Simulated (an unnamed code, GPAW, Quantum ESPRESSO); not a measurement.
# Angle-resolved view of monolayer P, part 2 of 7

Wanted: the bands by layer, the work function or ionisation potential, and valence spectra of monolayer P.

unnamed code, Quantum ESPRESSO 7.5 and GPAW 26.7.0; DFT, PBE, plane-wave PAW, default files, scalar-relativistic (the session's first sound run).

So far, gap on the k-mesh (eV): step 2 (the crystal that the slab is cut from) 0.156; step 3 (relaxation) 0.741.

## 4. Bands by layer

The main run: bands along the zone's path, the projected DOS and the planar potential.

Input file input.yaml:

```yaml
crystal:
  lattice:
    - [4.4211038504, 0.0, 0.0]
    - [0.0, 3.3059929524, 0.0]
    - [0.0, 0.0, 17.13076816]
  atoms:
    - { symbol: P, position: [0.4179076636, 0.0, 0.5618927012] }
    - { symbol: P, position: [0.0820923364, 0.5, 0.5618927012] }
    - { symbol: P, position: [0.9179076636, 0.5, 0.4381072988] }
    - { symbol: P, position: [0.5820923364, 0.0, 0.4381072988] }
kpoints:
  mp_grid: { grid: [6, 8, 1] }
scf:
  occupations: { method: fermi_dirac, width: 0.02 }
  n_extra_bands: 8
hamiltonian:
  xc: pbe
  pseudopotentials: { kind: paw }
output:
  forces: true
  write_potential: true
  volumetric_format: []
  efg: { contact_densities: true }
  dos:
    projected: true
    de: 0.05
    e_range: [-30, 12]
    method: { smearing: { sigma: 0.12, scheme: gaussian } }
  eigenstates:
    kpoints:
      - [0.5, 0.0, 0.0]
      - [0.45, 0.0, 0.0]
      - [0.4, 0.0, 0.0]
      - [0.35, 0.0, 0.0]
      - [0.3, 0.0, 0.0]
      - [0.25, 0.0, 0.0]
      # [... 40 more points ...]
      - [0.5, 0.07142857, 0.0]
      - [0.5, 0.03571429, 0.0]
    e_range: [-8.0, 6.0]
    unfold:
      supercell_matrix: [[1, 0, 0], [0, 1, 0], [0, 0, 1]]
      layers:
        axis: 3
        edges: [0.20461, 0.40892, 0.464975, 0.535025, 0.59108, 0.79539]
```

Run with:

```
$ dft run input.yaml --threads 4 --pin off --max-ram 12288MiB --backend cpu --events-out ev --progress --plain --runs-dir out
```

Numbers of over 12 decimals in the logs are rounded to 6 here.

Output:

```text
[...]
Crystal: 4 atoms, lattice volume = 250.386 Å³
Basis set: ecut = 420 eV, 4949 PW (Γ), exchange–correlation on 60×48×240 points (8 copies of the dense FFT grid, shifted against one another)
Bands: 18, of which v1, the nominal top of the filled ones, is band 10 counted from 1 (9 counted from 0)
Symmetry: 8 space group operations
[...]
k-points: 20 of 48
[...]
SCF iter   1: F=—  HF=-3022.628136 eV  |F-HF|=—  |Δ(HF+E_count)|=         —  Δρ=1.56e-3  dr2=8.01e-3  ethr=1.77e-3  ⟨swp⟩=10.7  Hψ=3128  notcnv=0
[...]
SCF iter   6: F=-3022.627759 eV  HF=-3022.627759 eV  |F-HF|=1.49e-9  |Δ(HF+E_count)|=   3.83e-7  Δρ=9.66e-7  dr2=5.42e-9  ethr=5.00e-10  ⟨swp⟩=18.2  Hψ=3351  notcnv=0
SCF 1 converged in 6 iterations: F = -3022.627759 eV  dr2 = 5.42e-9
[...]
NSCF: frozen V_eff on 48 k-points
SCF converged after 6 iterations
Free energy (F): -3022.627759 eV
[...]
Internal energy: -3022.627759 eV  (E = F + TS)
E sigma→0 (E₀):  -3022.627759 eV
Fermi energy:    -0.874644 eV
[...]
--- Forces (eV/Å), atoms counted from 1 ---
  atom   1  P     -0.00206520    -0.00000000     0.09612222
  atom   2  P      0.00206520     0.00000000     0.09612222
  atom   3  P     -0.00206520    -0.00000000    -0.09612222
  atom   4  P      0.00206520     0.00000000    -0.09612222
  max |Σ_I F_I| component: 4.16e-17 eV/Å
[...]
atom   1  P  V_zz =    -8.106577   η = 0.0744   by run symmetry: allowed
            electrostatic potential = -1483.978525 V   contact ρ = 16026.255463 e/Å³
  atom   2  P  V_zz =    -8.106577   η = 0.0744   by run symmetry: allowed
            electrostatic potential = -1483.978525 V   contact ρ = 16026.255463 e/Å³
  atom   3  P  V_zz =    -8.106577   η = 0.0744   by run symmetry: allowed
            electrostatic potential = -1483.978525 V   contact ρ = 16026.255463 e/Å³
  atom   4  P  V_zz =    -8.106577   η = 0.0744   by run symmetry: allowed
            electrostatic potential = -1483.978525 V   contact ρ = 16026.255463 e/Å³
--- Band table (eV; the first three rows and the last of 20) ---
  k-point 0: bands = [... 6 lower, -4.7894, -3.1188, -3.0700, -1.2462, -0.5049, 0.2440, 1.3993, 2.1669, ... 4 higher]
  k-point 1: bands = [... 6 lower, -5.6284, -3.8556, -3.0317, -1.3075, -0.3263, 1.2488, 1.6354, 2.6002, ... 4 higher]
  k-point 2: bands = [... 6 lower, -5.3137, -4.1935, -2.9423, -1.7335, -0.0072, 0.1958, 1.9766, 2.3686, ... 4 higher]
  k-point 19: bands = [... 6 lower, -6.1408, -6.1408, -2.5693, -2.5693, 1.1555, 1.1555, 3.0392, 3.0392, ... 4 higher]
```

Run time: 3.8 s. Hardware: 4 threads of Intel Xeon Platinum 8488C (Sapphire Rapids), shared host; peak memory 0.61 GiB.

This step gave:

| Item | Value |
| --- | --- |
| free energy | -3022.6278 eV |
| Fermi energy | -0.8746 eV |
| gap on the k-mesh | 0.7413 eV |
| share of occupied states in no projected shell | 0.0168 of the occupied states in the window |
| ionisation potential, upper face | 4.906 eV |
| upper vacuum level less the lowest empty level (Kohn–Sham affinity) | 4.165 eV |
| ionisation potential, lower face | 4.906 eV |

A(k,E), total over k along the path and E. Zero: valence-band maximum.

Ten even steps from '_' (0.0 eV⁻¹) to '@' (6.6 eV⁻¹), each cell a mean:
```
@@::____::::::..::__--....__::++++..__==______::++======**@@
__--::::____..--..____--..--..__--====______..++==++++::____
____::..::::..__::____..::::::..--__..++++==--________::--..
++++++++..____::__::__..==::::==__..--__________________..==
______..==--::____..==..__++##==----________________________
__________::::::::..__::::..__..::__________________________
____________________________________________________________
____::____..::::::::..______________________________________
....__::....________..::______________________________....__
--____..::____________..::__________..::==--..____..====--++
..__..::..==::..::::::::..--....======::....==++==--________
__----::::..::--________::::==++____________________________
**++..__________::..__..::--==--__________________....__..++
==::==--__________........::....++..____________++====++##++
__::..::::::::..______....________==..________--______::..__
____::::--____......::..____________--::____==..______::____
________..==++==++--____..::----..____::==++________--______
________________..======--::..::==++++++****______....______
__________....::::--::..____________________====----________
________....________..________________________....__________
________..____________..____________________________________
______..____________________________________________________
```
Columns: k along the path (Å⁻¹) from 0 to 3.32; rows upwards: E (eV) from -7.33 to 3.61.

A(k,E), top over k along the path and E. Zero: valence-band maximum.

Ten even steps from '_' (0.00 eV⁻¹) to '@' (1.12 eV⁻¹), each cell a mean:
```
@@::____________..__::__..__--##**..__::______..==********@@
__--..________..______::..==..__::====______::##==----..____
____::........__..______::::....::__..**##**==________..::..
========..____..______::==....::__..::__________________..==
______..==::..____..==::__--++::..::________________________
__________----==--::__....____....__________________________
____________..______________________________________________
____..____..------==..______________________________________
__..__::::..________::--____________________________________
::____::--____________..--__________..--++++..____..----::--
____::::__--::..::::::::..==....++****--::::****++--________
__::--....__::::________::--****____________________________
--==..__________..____....::--::__________________....____::
++......__________......__......==______________==++++######
..--......____________....________--..________::______..____
____::--::________....______________::..____--________..____
________::====----..____........______::----________..______
__________________::----::..__....::::--====________________
__________..::::----..______________________--::::..________
________....________..________________________..____________
________..____________..____________________________________
______..____________________________________________________
```
Columns: k along the path (Å⁻¹) from 0 to 3.32; rows upwards: E (eV) from -7.33 to 3.61.

A(k,E), middle over k along the path and E. Zero: valence-band maximum.

Values in eV⁻¹, 12 rows by 16 columns, each cell a mean:
```
0.55 0.28 0.31 0.36 0.34 0.24 0.18 0.18 0.34 0.44 0.39 0.04 0.64 0.80 0.44 0.55
0.34 0.46 0.26 0.19 0.35 0.12 0.42 0.24 0.31 0.22 0.57 0.50 0.17 0.12 0.35 0.36
0.04 0.17 0.41 0.27 0.09 0.41 0.33 0.61 0.49 0.46 0.02 0.01 0.01 0.01 0.01 0.02
0.01 0.01 0.02 0.24 0.15 0.03 0.05 0.02 0.03 0.01 0.01 0.01 0.00 0.01 0.01 0.01
0.23 0.18 0.18 0.12 0.18 0.26 0.12 0.01 0.01 0.01 0.01 0.01 0.01 0.01 0.20 0.22
0.37 0.18 0.19 0.12 0.09 0.14 0.26 0.19 0.22 0.35 0.32 0.35 0.32 0.34 0.27 0.42
0.56 0.36 0.10 0.12 0.12 0.03 0.20 0.57 0.35 0.02 0.01 0.01 0.02 0.06 0.04 0.25
0.50 0.54 0.29 0.26 0.04 0.12 0.26 0.27 0.37 0.25 0.01 0.01 0.29 0.50 0.55 0.67
0.03 0.22 0.46 0.23 0.48 0.33 0.13 0.07 0.05 0.22 0.27 0.23 0.20 0.01 0.24 0.02
0.00 0.01 0.04 0.25 0.28 0.68 0.72 0.66 0.66 0.68 0.71 0.70 0.05 0.21 0.17 0.00
0.00 0.01 0.20 0.30 0.30 0.12 0.03 0.01 0.01 0.02 0.02 0.05 0.48 0.22 0.00 0.00
0.00 0.11 0.07 0.01 0.01 0.02 0.06 0.00 0.00 0.00 0.00 0.00 0.01 0.01 0.00 0.00
```
Columns: k along the path (Å⁻¹) from 0 to 3.32; rows upwards: E (eV) from -7.33 to 3.61.

Peaks of A(k,E) at the labelled points: for each region the eleven nearest the zero at most, each over 6 % of that point's highest, and the highest may be left out; weight and spread sum the levels within three half widths or 0.3 eV, so near peaks share levels. Peaks of the spectral function, the first 40 of 75 rows:

| point | weight on | E (eV) | A (1/eV) | weight near the peak | rms spread of levels (eV) |
| --- | --- | --- | --- | --- | --- |
| X | total | -3.11 | 12.85 | 2 | 0 |
| X | total | -2.63 | 12.88 | 2 | 0 |
| X | total | -1.05 | 12.64 | 2 | 0 |
| X | total | 2.03 | 12.66 | 2 | 0 |
| X | total | 3.41 | 13.36 | 4 | 0.097 |
| X | total | 3.59 | 13.4 | 4 | 0.097 |
| X | top | -3.11 | 3.076 | 0.483 | 0 |
| X | top | -2.63 | 0.85 | 0.128 | 0 |
| X | top | -1.05 | 1.215 | 0.192 | 0 |
| X | top | 2.03 | 1.86 | 0.294 | 0 |
| X | top | 3.41 | 1.274 | 0.68 | 0.084 |
| X | top | 3.59 | 3.282 | 0.68 | 0.084 |
| X | middle | -3.11 | 2.998 | 0.467 | 0 |
| X | middle | -2.63 | 2.784 | 0.432 | 0 |
| X | middle | -1.05 | 4.22 | 0.668 | 0 |
| X | middle | 2.03 | 1.993 | 0.315 | 0 |
| X | middle | 3.41 | 2.56 | 0.674 | 0.096 |
| X | middle | 3.59 | 1.944 | 0.674 | 0.096 |
| Γ | total | -4.71 | 6.77 | 2 | 0.1 |
| Γ | total | -4.51 | 6.752 | 2 | 0.1 |
| Γ | total | -3.55 | 6.343 | 1 | 0 |
| Γ | total | -1.85 | 10.31 | 2 | 0.024 |
| Γ | total | -0.01 | 6.243 | 1 | 0 |
| Γ | total | 0.73 | 6.207 | 1 | 0 |
| Γ | total | 1.49 | 6.423 | 1 | 0 |
| Γ | total | 2.65 | 6.336 | 1 | 0 |
| Γ | total | 3.41 | 6.437 | 1 | 0 |
| Γ | top | -4.71 | 0.707 | 0.272 | 0.096 |
| Γ | top | -4.51 | 1.132 | 0.272 | 0.096 |
| Γ | top | -3.55 | 0.352 | 0.055 | 0 |
| Γ | top | -1.87 | 1.422 | 0.263 | 0.023 |
| Γ | top | -0.01 | 1.45 | 0.233 | 0 |
| Γ | top | 0.73 | 1.598 | 0.259 | 0 |
| Γ | top | 1.49 | 0.687 | 0.106 | 0 |
| Γ | top | 2.65 | 0.671 | 0.106 | 0 |
| Γ | top | 3.41 | 0.31 | 0.046 | 0 |
| Γ | middle | -4.71 | 2.036 | 0.388 | 0.078 |
| Γ | middle | -4.51 | 0.592 | 0.388 | 0.078 |
| Γ | middle | -3.55 | 1.68 | 0.266 | 0 |
| Γ | middle | -1.85 | 1.082 | 0.209 | 0.024 |

The DOS has structure finer than the step of the table below, so its rows give means over 1 eV, whole bins alone (the curve runs from -17.0 to 5.05 eV). Peaks (eV: height): total -9.2: 3.46, -3.4: 4.35, 1.8: 3.73, 2.6: 4.33, 2.9: 4.00, 3.6: 3.92, 4.5: 4.17; P 3p -5.1: 2.80, -3.4: 3.79, -1.6: 2.80, 1.8: 2.69, 2.6: 3.16, 2.9: 2.79, 3.6: 3.02; P 3s -14.4: 1.04, -13.1: 1.15, -12.6: 1.71, -12.0: 1.47, -9.8: 1.29, -9.2: 2.06, -8.6: 1.20.

The DOS by E, zero at the valence-band maximum; means over each step; values in states/eV/cell:

| E (eV) | total | P 3p | P 3s |
| --- | --- | --- | --- |
| -16 | 7.7e-5 | 9.0e-6 | 6.8e-5 |
| -15 | 0.522 | 0.0995 | 0.421 |
| -14 | 0.872 | 0.235 | 0.634 |
| -13 | 1.14 | 0.309 | 0.823 |
| -12 | 1.23 | 0.334 | 0.891 |
| -11 | 0.367 | 0.118 | 0.246 |
| -10 | 0.940 | 0.364 | 0.565 |
| -9 | 1.38 | 0.555 | 0.807 |
| -8 | 0.783 | 0.355 | 0.418 |
| -7 | 0.328 | 0.164 | 0.159 |
| -6 | 1.37 | 1.16 | 0.180 |
| -5 | 2.16 | 1.91 | 0.213 |
| -4 | 1.76 | 1.43 | 0.296 |
| -3 | 2.59 | 2.29 | 0.242 |
| -2 | 2.19 | 1.86 | 0.272 |
| -1 | 2.10 | 1.77 | 0.275 |
| 0 | 0.266 | 0.229 | 0.0267 |
| 1 | 0.815 | 0.602 | 0.122 |
| 2 | 2.60 | 1.88 | 0.349 |
| 3 | 3.44 | 2.52 | 0.335 |
| 4 | 2.57 | 1.76 | 0.181 |

This run's widths, added to any smearing of the DOS itself: Gaussian 0.45 eV, Lorentzian 0.2 eV plus 0.08 an eV of depth. Table of intensity by binding energy, zero at the valence-band maximum; values in % of the maximum within 13 eV:

| binding energy (eV) | 21.2 eV | 40.8 eV | 1486.7 eV | 5414.7 eV | 8047.8 eV |
| --- | --- | --- | --- | --- | --- |
| -1.0 | 2.95 | 3.20 | 3.49 | 2.53 | 2.37 |
| -0.5 | 5.45 | 5.63 | 5.80 | 3.97 | 3.68 |
| 0.0 | 17.6 | 17.3 | 16.7 | 10.6 | 9.67 |
| 0.5 | 38.5 | 38.2 | 37.7 | 24.6 | 22.5 |
| 1.0 | 81.0 | 80.7 | 80.3 | 52.9 | 48.5 |
| 1.5 | 99.6 | 99.6 | 99.7 | 66.1 | 60.7 |
| 2.0 | 85.3 | 84.3 | 82.8 | 53.7 | 49.1 |
| 2.5 | 67.8 | 65.1 | 61.0 | 37.3 | 33.5 |
| 3.0 | 93.3 | 89.4 | 83.4 | 50.7 | 45.6 |
| 3.5 | 90.8 | 89.0 | 86.3 | 55.1 | 50.1 |
| 4.0 | 71.7 | 73.6 | 76.4 | 52.7 | 48.9 |
| 4.5 | 71.3 | 73.6 | 76.9 | 53.4 | 49.6 |
| 5.0 | 78.7 | 76.9 | 73.9 | 46.7 | 42.3 |
| 5.5 | 66.8 | 64.4 | 60.3 | 36.9 | 33.2 |
| 6.0 | 48.1 | 50.2 | 52.9 | 37.1 | 34.6 |
| 6.5 | 28.0 | 35.0 | 45.2 | 37.8 | 36.5 |
| 7.0 | 17.7 | 26.0 | 38.0 | 34.4 | 33.6 |
| 7.5 | 18.6 | 31.0 | 49.3 | 46.6 | 46.0 |
| 8.0 | 19.6 | 35.9 | 59.8 | 57.9 | 57.3 |
| 8.5 | 22.2 | 43.2 | 74.1 | 72.6 | 72.1 |
| 9.0 | 25.3 | 51.9 | 91.3 | 90.5 | 89.9 |
| 9.5 | 25.3 | 54.3 | 96.6 | 96.3 | 95.8 |
| 10.0 | 18.1 | 41.5 | 74.3 | 74.3 | 73.9 |
| 10.5 | 11.1 | 30.6 | 55.7 | 56.0 | 55.8 |
| 11.0 | 7.10 | 29.4 | 54.9 | 55.8 | 55.7 |
| 11.5 | - | 35.5 | 67.9 | 69.7 | 69.6 |
| 12.0 | - | 45.9 | 88.9 | 91.7 | 91.7 |
| 12.5 | - | 49.7 | 96.5 | 99.7 | 99.7 |
| 13.0 | - | 45.9 | 89.2 | 92.2 | 92.2 |
| 13.5 | - | 41.1 | 80.0 | 82.6 | 82.6 |
| 14.0 | - | 36.0 | 70.4 | 73.0 | 73.0 |
| 14.5 | - | 30.7 | 60.6 | 63.0 | 63.0 |
| 15.0 | - | 23.1 | 46.0 | 48.0 | 48.1 |
| 15.5 | - | 14.5 | 28.9 | 30.1 | 30.2 |
| 16.0 | - | 8.69 | 17.1 | 17.8 | 17.8 |
| 16.5 | - | 5.67 | 11.0 | 11.4 | 11.4 |

Maxima picked by a test of local sharpness, so broad peaks and shoulders can be missing; peaks within 0.45 eV of a curve's cut are left out. Valence peaks, by row:

| photon energy (eV) | binding energy (eV) | height (% of the maximum within 13 eV) | main shell | its share (%) |
| --- | --- | --- | --- | --- |
| 21.2 | 9.278 | 26.35 | P 3p | 79.1 |
| 21.2 | 4.978 | 78.93 | P 3p | 97.55 |
| 21.2 | 3.228 | 99.59 | P 3p | 97.73 |
| 21.2 | 1.528 | 100 | P 3p | 97.08 |
| 40.8 | 12.43 | 49.82 | P 3s | 78.23 |
| 40.8 | 9.328 | 55.63 | P 3s | 67.68 |
| 40.8 | 4.928 | 77.44 | P 3p | 82.92 |
| 40.8 | 3.228 | 96.1 | P 3p | 84.67 |
| 40.8 | 1.528 | 100 | P 3p | 81.13 |
| 1487 | 12.43 | 96.83 | P 3s | 92.16 |
| 1487 | 9.328 | 98.79 | P 3s | 87.26 |
| 1487 | 4.628 | 77.07 | P 3p | 54.14 |
| 1487 | 3.278 | 90.89 | P 3p | 62.43 |
| 1487 | 1.528 | 100 | P 3p | 56.81 |
| 5415 | 12.43 | 100 | P 3s | 97.45 |
| 5415 | 9.328 | 98.37 | P 3s | 95.69 |
| 5415 | 6.328 | 38.42 | P 3s | 83.59 |
| 5415 | 4.378 | 53.71 | P 3s | 75.29 |
| 5415 | 3.328 | 56.49 | P 3s | 66.56 |
| 5415 | 1.528 | 66.28 | P 3s | 71.16 |
| 8048 | 12.43 | 100 | P 3s | 98.22 |
| 8048 | 9.328 | 97.83 | P 3s | 96.98 |
| 8048 | 6.378 | 36.84 | P 3s | 88.75 |
| 8048 | 4.378 | 50.01 | P 3s | 81.5 |
| 8048 | 3.328 | 51.07 | P 3s | 74.21 |
| 8048 | 1.528 | 60.86 | P 3s | 78.11 |

From the valence-band maximum. Planar mean, electrostatic potential against z:

| z (Å) | planar mean, electrostatic potential (eV) |
| --- | --- |
| 0.0 | 4.91 |
| 0.5 | 4.91 |
| 1.0 | 4.91 |
| 1.5 | 4.91 |
| 2.0 | 4.91 |
| 2.5 | 4.91 |
| 3.0 | 4.91 |
| 3.5 | 4.91 |
| 4.0 | 4.90 |
| 4.5 | 4.90 |
| 5.0 | 4.87 |
| 5.5 | 4.76 |
| 6.0 | 4.24 |
| 6.5 | 1.88 |
| 7.0 | -7.31 |
| 7.5 | -15.3 |
| 8.0 | -8.47 |
| 8.5 | -0.583 |
| 9.0 | -5.28 |
| 9.5 | -15.0 |
| 10.0 | -10.6 |
| 10.5 | 0.445 |
| 11.0 | 3.92 |
| 11.5 | 4.68 |
| 12.0 | 4.86 |
| 12.5 | 4.89 |
| 13.0 | 4.90 |
| 13.5 | 4.91 |
| 14.0 | 4.91 |
| 14.5 | 4.91 |
| 15.0 | 4.91 |
| 15.5 | 4.91 |
| 16.0 | 4.91 |
| 16.5 | 4.91 |

(Continued in part 3 of 7.)

[Logs are printed without paths, hosts, clocks, repeated set-up lines and the standing remarks that a program may print on its own settings, such as how far it seeks lower states.]

[Hosts, paths, dates, database ids (printed as entryN), source tags and the programs' standing remarks are cut or masked in the printed files.]

[Maps of the electrostatic potential energy from the unnamed code leave out the sawtooth potential of an applied field or a dipole correction, so their vacuum need not be flat; work functions include it.]
